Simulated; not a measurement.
**Band gap of TiNCl (layers cut from the bulk crystal) from density functionals to GW**

Aim: the gap of TiNCl (layers cut from the bulk crystal) at several levels of theory on one structure, with the time that each takes.

Program: an electronic-structure code. Level of theory: density functionals, hybrids and G0W0, plane waves, PAW. Results are calculated unless marked as measured.

Most raw output is cut from this account.

## (1) Set-up

The cell holds 6 atoms: 2 Cl, 2 Ti and 2 N. Its edges and angles: a = 3.213 Å, b = 3.902 Å, c = 33.500 Å, α = 90.0°, β = 90.0°, γ = 90.0°. It derives from TiNCl. Vacuum lies along c.

The structure was relaxed with PBEsol-D3(BJ). At the settings of the band run the largest force is still 0.06 eV/Å. The runs that relaxed it are not among those shown. The Coulomb interaction is cut off across the vacuum.

The logs state that the PAW files were generated under PBE.

## (2) PBEsol on the 6×6×1 mesh

Levels along a band path and on the mesh show where this functional puts the band edges.

This step: DFT, PBEsol, plane waves, PAW; PAW set soft_1.

input.yaml

```yaml
crystal:
  lattice:
    - [3.2132973075, 0.0, 0.0]
    - [0.0, 3.9022373204, 0.0]
    - [0.0, 0.0, 33.5]
  atoms:
    - { symbol: Cl, position: [0.0, 0.0, 0.4228414415] }
    - { symbol: Ti, position: [0.5, 0.0, 0.477159103] }
    - { symbol: "N", position: [0.5, 0.5, 0.4883901801] }
    - { symbol: "N", position: [0.0, 0.0, 0.5116098199] }
    - { symbol: Ti, position: [0.0, 0.5, 0.522840897] }
    - { symbol: Cl, position: [0.5, 0.5, 0.5771585585] }
  periodic: [true, true, false]
kpoints:
  mp_grid: { grid: [6, 6, 1] }
  band_path:
    path: [[0, 0, 0], [0.5, 0, 0], [0.5, 0.5, 0], [0, 0.5, 0], [0, 0, 0]]
    npoints: 10
hamiltonian:
  xc: pbesol
  pseudopotentials: { kind: paw, paw: { folder: soft_1 }, xc_functional: pbe }
scf:
  occupations: { method: fermi_dirac, width: 0.02 }
  n_extra_bands: 6
output:
  eigenvalues: true
  forces: true
  stress: true
  write_density: true
  write_potential: true
  elf: true
  volumetric_format: npy
```

On the command line:

```bash
dft run input.yaml --threads 4 --pin off --max-ram 17510MiB --backend cpu --events-out ev --progress --plain --runs-dir out
```

It took 18 s on 4 threads of Arm Neoverse N1, shared host; peak memory 0.86 GiB.

This step gave:

```
filled bands                    : 24
gap                             : 0.5290 eV
valence top at                  : Γ
conduction bottom at            : Γ
least direct gap                : 0.5290 eV
cell height                     : 33.5 Å
thickness between outer atoms   : 5.170 Å
ionisation potential (top face) : 6.360 eV
electron affinity (top face)    : 5.831 eV
```

Over mesh and path the gap is 0.529 eV, direct, at k = Γ. The program's warnings for this run: xc potential rough in thin density.

## (3) PBEsol+SOC on the 8×6×1 mesh

This run has two-component orbitals with spin-orbit coupling.

This step: DFT, PBEsol with spin-orbit coupling, plane waves, PAW; PAW set soft_1.

Edit input.yaml of step 2 so:

```diff
@@ -14,3 +14,3 @@
 kpoints:
-  mp_grid: { grid: [6, 6, 1] }
+  mp_grid: { grid: [8, 6, 1] }
   band_path:
@@ -20,6 +20,9 @@
   xc: pbesol
-  pseudopotentials: { kind: paw, paw: { folder: soft_1 }, xc_functional: pbe }
+  pseudopotentials: { kind: paw_fr, paw: { folder: soft_1 }, xc_functional: pbe }
 scf:
   occupations: { method: fermi_dirac, width: 0.02 }
-  n_extra_bands: 6
+  n_extra_bands: 12
+magnetization:
+  noncollinear: true
+  spin_orbit: true
 output:
@@ -28,5 +31 @@
   stress: true
-  write_density: true
-  write_potential: true
-  elf: true
-  volumetric_format: npy
```

It took 2.7 min on 4 threads; peak memory 2.1 GiB; 10 min of CPU time.

Numbers from this step:

```
filled bands                    : 48
gap                             : 0.5336 eV
valence top at                  : Γ
conduction bottom at            : Γ
least direct gap                : 0.5336 eV
cell height                     : 33.5 Å
thickness between outer atoms   : 5.170 Å
ionisation potential (top face) : 6.362 eV
electron affinity (top face)    : 5.828 eV
```

Over mesh and path the gap is 0.534 eV, direct, at k = Γ. PBEsol+SOC against PBEsol: 0.534 − 0.529 = +0.005 eV. The runs also differ in mesh (6×6×1 and 8×6×1), so how much of this comes from spin-orbit coupling alone is not known.

## (4) r2SCAN on the 8×6×1 mesh

r2SCAN is a meta-GGA: it depends on the kinetic-energy density as well as on the density and its gradient.

This step: DFT, r2SCAN, plane waves, PAW; PAW set soft_1.

input.yaml, the sections that differ from step 3:

```yaml
kpoints:
  mp_grid: { grid: [8, 6, 1] }
  band_path:
    path: [[0.0, 0.0, 0.0], [0.5, 0.0, 0.0], [0.5, 0.5, 0.0], [0.0, 0.5, 0.0]]
    npoints: 1
hamiltonian:
  xc: r2scan
  pseudopotentials: { kind: paw, paw: { folder: soft_1 } }
scf:
  occupations: { method: fixed }
  n_extra_bands: 6
# crystal, output: as in step 3
# magnetization: removed
```

It took 29 s on 4 threads; peak memory 1.5 GiB; 1.9 min of CPU time.

This step gave:

- gap: 0.8674 eV
- valence top at: Γ
- conduction bottom at: Γ
- least direct gap: 0.8674 eV
- ionisation potential (top face): 6.661 eV
- electron affinity (top face): 5.794 eV

Over mesh and listed points the gap is 0.867 eV, direct, at k = Γ. r2SCAN against PBEsol: 0.867 − 0.529 = +0.338 eV. The runs also differ in mesh (6×6×1 and 8×6×1) and plane-wave cutoff (420 eV and 500 eV), so how much of this comes from the functional alone is not known.

## (5) HSE06 on the 4×4×1 mesh

HSE06 mixes in a quarter of exact exchange at short range.

This step: DFT, HSE06, plane waves, PAW; PAW set soft_1.

Edit input.yaml of step 4 so:

```diff
@@ -14,3 +14,3 @@
 kpoints:
-  mp_grid: { grid: [8, 6, 1] }
+  mp_grid: { grid: [4, 4, 1] }
   band_path:
@@ -19,3 +19,3 @@
 hamiltonian:
-  xc: r2scan
+  xc: hse06
   pseudopotentials: { kind: paw, paw: { folder: soft_1 } }
@@ -24,5 +24,8 @@
   n_extra_bands: 6
+  convergence: { dr2_threshold: 1.0e-10 }
 output:
   eigenvalues: true
-  forces: true
-  stress: true
+  write_density: true
+  write_potential: true
+  elf: true
+  volumetric_format: npy
```

The job ended after 2.8 min (4 threads; peak memory 6.7 GiB; 10 min of CPU time).

Numbers from this step:

| Quantity | Value |
| --- | --- |
| gap | 1.608 eV |
| valence top at | Γ |
| conduction bottom at | Γ |
| least direct gap | 1.608 eV |
| ionisation potential (top face) | 7.078 eV |
| electron affinity (top face) | 5.470 eV |
| exact-exchange fraction | 0.25 |

Over mesh and listed points the gap is 1.608 eV, direct, at k = Γ. HSE06 against PBEsol: 1.608 − 0.529 = +1.079 eV. The runs also differ in mesh (6×6×1 and 4×4×1), so how much of this comes from the functional alone is not known. The program's warnings for this run: metallic iterate; xc potential rough in thin density.

## (6) PBE0 on the 4×4×1 mesh

PBE0 mixes in a quarter of exact exchange at all distances.

This step: DFT, PBE0, plane waves, PAW; PAW set soft_1.

Edit input.yaml of step 5 so:

```diff
@@ -19,3 +19,3 @@
 hamiltonian:
-  xc: hse06
+  xc: pbe0
   pseudopotentials: { kind: paw, paw: { folder: soft_1 } }
@@ -24,8 +24,3 @@
   n_extra_bands: 6
-  convergence: { dr2_threshold: 1.0e-10 }
 output:
   eigenvalues: true
-  write_density: true
-  write_potential: true
-  elf: true
-  volumetric_format: npy
```

The job ended after 2.6 min (4 threads; peak memory 6.7 GiB).

This step gave:

```
gap                             : 2.300 eV
valence top at                  : Γ
conduction bottom at            : Γ
least direct gap                : 2.300 eV
ionisation potential (top face) : 7.432 eV
electron affinity (top face)    : 5.132 eV
exact-exchange fraction         : 0.25
```

Over mesh and listed points the gap is 2.300 eV, direct, at k = Γ. PBE0 against HSE06: 2.300 − 1.608 = +0.692 eV, with the same mesh, files and cutoff, and both edges at the same k points. The program's warnings for this run: metallic iterate.

## (7) G0W0@PBEsol, 6×4×1 mesh, 499 empty bands, screening to 65 eV, PAW set soft_1 files

G0W0 replaces the xc potential by a self-energy built once from the orbitals of the start. Levels are corrected in the window of bands that the input names, at points of the mesh.

This step: G0W0 on PBEsol, plane waves, PAW; PAW set soft_1.

Edit input.yaml of step 6 so:

```diff
@@ -14,13 +14,14 @@
 kpoints:
-  mp_grid: { grid: [4, 4, 1] }
-  band_path:
-    path: [[0.0, 0.0, 0.0], [0.5, 0.0, 0.0], [0.5, 0.5, 0.0], [0.0, 0.5, 0.0]]
-    npoints: 1
+  mp_grid: { grid: [6, 4, 1] }
 hamiltonian:
-  xc: pbe0
-  pseudopotentials: { kind: paw, paw: { folder: soft_1 } }
+  xc: pbesol
+  pseudopotentials: { kind: paw, paw: { folder: soft_1 }, xc_functional: pbe }
 scf:
   occupations: { method: fixed }
-  n_extra_bands: 6
-output:
-  eigenvalues: true
+  convergence: { dr2_threshold: 1.0e-10 }
+gw:
+  n_empty_bands: 499
+  ecut_chi: 65.0
+  qp_bands: [v2, c2]
+  qp_kpoints: band_edges
+  screening: { model: contour_deformation }
```

The job ended after 9.7 min (4 threads; peak memory 3.5 GiB).

This step gave:

| Quantity | Value |
| --- | --- |
| bands summed | 523 |
| plane waves in the screening matrix | 505 |
| G0W0 gap over the corrected points | 1.839 eV |
| k of the valence top | 0, 0, 0 |
| k of the conduction bottom | 0, 0, 0 |
| starting gap on the mesh | 0.5360 eV |
| Z at the valence top | 0.6129 |
| Z at the conduction bottom | 0.6046 |
| least direct G0W0 gap over the corrected points | 1.839 eV |

Over 4 of 12 irreducible mesh points the G0W0 gap is 1.839 eV, direct, at k = Γ. The PBEsol gap of this run on the mesh is 0.536 eV. The two states that bound the G0W0 gap lie that far apart at the start, so the correction of the gap is 1.839 − 0.536 = +1.303 eV. The program marks 8 of the 16 corrected levels as in doubt (energies apart, Z under floor), among them the conduction bottom.

## (8) Gap and time by level

Each gap is the least one over the points named; times are wall times on shared hosts, not benchmarks. A G0W0 time includes the run's own self-consistent start. Runs with listed points see these and the mesh alone, so an edge that moves elsewhere is missed. Rows marked * are further runs, not shown as steps, whose inputs differ from the G0W0 step on the same start in the columns given; solver thresholds can differ too. Rows marked ? have an edge level that the program doubts.

```tsv
level	mesh	files, cutoff	bands summed, screening	points	gap (eV)	valence top	conduction bottom	least direct gap (eV)	time
PBEsol	6×6×1	soft_1 PAW, 420 eV	-	mesh and path	0.529	Γ	Γ	0.529	18 s
PBEsol+SOC	8×6×1	soft_1 PAW, 420 eV	-	mesh and path	0.534	Γ	Γ	0.534	2.7 min
r2SCAN	8×6×1	soft_1 PAW, 500 eV	-	mesh and listed points	0.867	Γ	Γ	0.867	29 s
HSE06	4×4×1	soft_1 PAW, 420 eV	-	mesh and listed points	1.608	Γ	Γ	1.608	2.8 min
PBE0	4×4×1	soft_1 PAW, 420 eV	-	mesh and listed points	2.300	Γ	Γ	2.300	2.6 min
G0W0@PBEsol*?	6×4×1	soft_1 PAW, 420 eV	106, 19.5 eV	4 of 12 irreducible mesh points	2.560	Γ	Γ	2.560	74 s
G0W0@PBEsol*?	6×4×1	soft_1 PAW, 420 eV	256, 39 eV	4 of 12 irreducible mesh points	1.969	Γ	Γ	1.969	2.6 min
G0W0@PBEsol?	6×4×1	soft_1 PAW, 420 eV	523, 65 eV	4 of 12 irreducible mesh points	1.839	Γ	Γ	1.839	9.7 min
G0W0@PBEsol*?	8×6×1	soft_1 PAW, 420 eV	256, 39 eV	6 of 20 irreducible mesh points	1.875	Γ	Γ	1.875	6.9 min
G0W0@PBEsol*?	2×2×1	soft_1 PAW, 420 eV	256, 39 eV	all 4 irreducible mesh points	1.479	Γ	Γ	1.479	34 s
```

## (9) Results

| Item | Value |
| --- | --- |
| PBEsol, over mesh and path | 0.529 eV |
| PBEsol+SOC, over mesh and path | 0.534 eV |
| r2SCAN, over mesh and listed points | 0.867 eV |
| HSE06, over mesh and listed points | 1.608 eV |
| PBE0, over mesh and listed points | 2.300 eV |
| G0W0@PBEsol (523 bands, 6×4×1), over 4 of 12 irreducible mesh points | 1.839 eV |
| known limits | finite bands, screening cutoff and k mesh; no spin-orbit coupling in G0W0; screening cutoff under 40 eV in some runs; crude mesh |

**Reading.** The rows run from 0.529 eV (PBEsol) to 2.560 eV (G0W0@PBEsol (106 bands, 6×4×1)). They differ in mesh, plane-wave cutoff, bands and screening cutoff of G0W0 and the points over which the gap was sought as well as in level, so only pairs that share these are like for like. PBE0 against HSE06: 2.300 − 1.608 = +0.692 eV, with the same mesh, files and cutoff, and both edges at the same k points. G0W0@PBEsol (523 bands, 6×4×1) moves the gap of its own start on the mesh by 1.839 − 0.536 = +1.303 eV, between the same two levels. Both edges that PBEsol shows over mesh and path lie at k points where levels were corrected. Levels at other points were not corrected, so a lower G0W0 gap elsewhere in the zone is not ruled out. What spin-orbit coupling does to the G0W0 levels was not computed, so no sum with the G0W0 gap is formed. For G0W0@PBEsol: from 106 bands and 19.5 eV to 523 bands and 65 eV the gap moves by 1.839 − 2.560 = −0.721 eV (rung by rung 2.560, 1.969, 1.839 eV); bands and screening cutoff rise together, so their parts are not told apart. An edge row is in doubt in the runs with 106, 256 and 523 bands, so no limit is drawn and it is not known. With the 8×6×1 mesh in place of the 6×4×1 mesh and all else as in the G0W0@PBEsol row with 256 bands, the gap differs by 1.875 − 1.969 = −0.094 eV, and that of the start by 0.533 − 0.536 = −0.003 eV. The program doubts an edge level of G0W0@PBEsol with 256 bands (8×6×1, soft_1 PAW). The program doubts an edge level of G0W0@PBEsol with 256 bands (6×4×1, soft_1 PAW). With the 2×2×1 mesh in place of the 6×4×1 mesh and all else as in the G0W0@PBEsol row with 256 bands, the gap differs by 1.479 − 1.969 = −0.490 eV, and that of the start by 0.430 − 0.536 = −0.106 eV. The program doubts an edge level of G0W0@PBEsol with 256 bands (2×2×1, soft_1 PAW). The program doubts an edge level of G0W0@PBEsol with 256 bands (6×4×1, soft_1 PAW). For G0W0@PBEsol (523 bands, 6×4×1): the program marks 8 of the 16 corrected levels as in doubt (energies apart, Z under floor), among them the conduction bottom. The G0W0 runs are scalar-relativistic. G0W0 is shown with one set of atomic data (soft_1 PAW), so the error from the files is not known here. A screening cutoff under 40 eV is crude: G0W0@PBEsol with 106 bands at 19.5 eV and G0W0@PBEsol with 256 bands at 39 eV. The 2×2×1 mesh is crude for this cell: the images of its supercell lie only 6 Å apart. Failed or unusable runs of this series, left out of the table: G0W0@HSE06 (6×4×1 mesh, soft_1 PAW files, 420 eV, 232 empty bands) reached its time limit after 20 min; G0W0@PBEsol (6×4×1 mesh, soft_1 PAW files, 420 eV, 918 empty bands) reached its time limit after 25 min.

[Paths, hosts, dates, memory and timing lines, banners, echoed tables and standing remarks are left out of the program output.]

[Logs are printed without paths, hosts, clocks, repeated set-up lines and the standing remarks that a program may print on its own settings, such as how far it seeks lower states.]

[Runs of the session that timed out or met a known fault of the program may be left out.]

[Cells called generated may have been cut or substituted from an entry of the Crystallography Open Database or the Materials Project.]

[Hosts, paths, dates, database ids (printed as entryN), source tags and the programs' standing remarks are cut or masked in the printed files.]
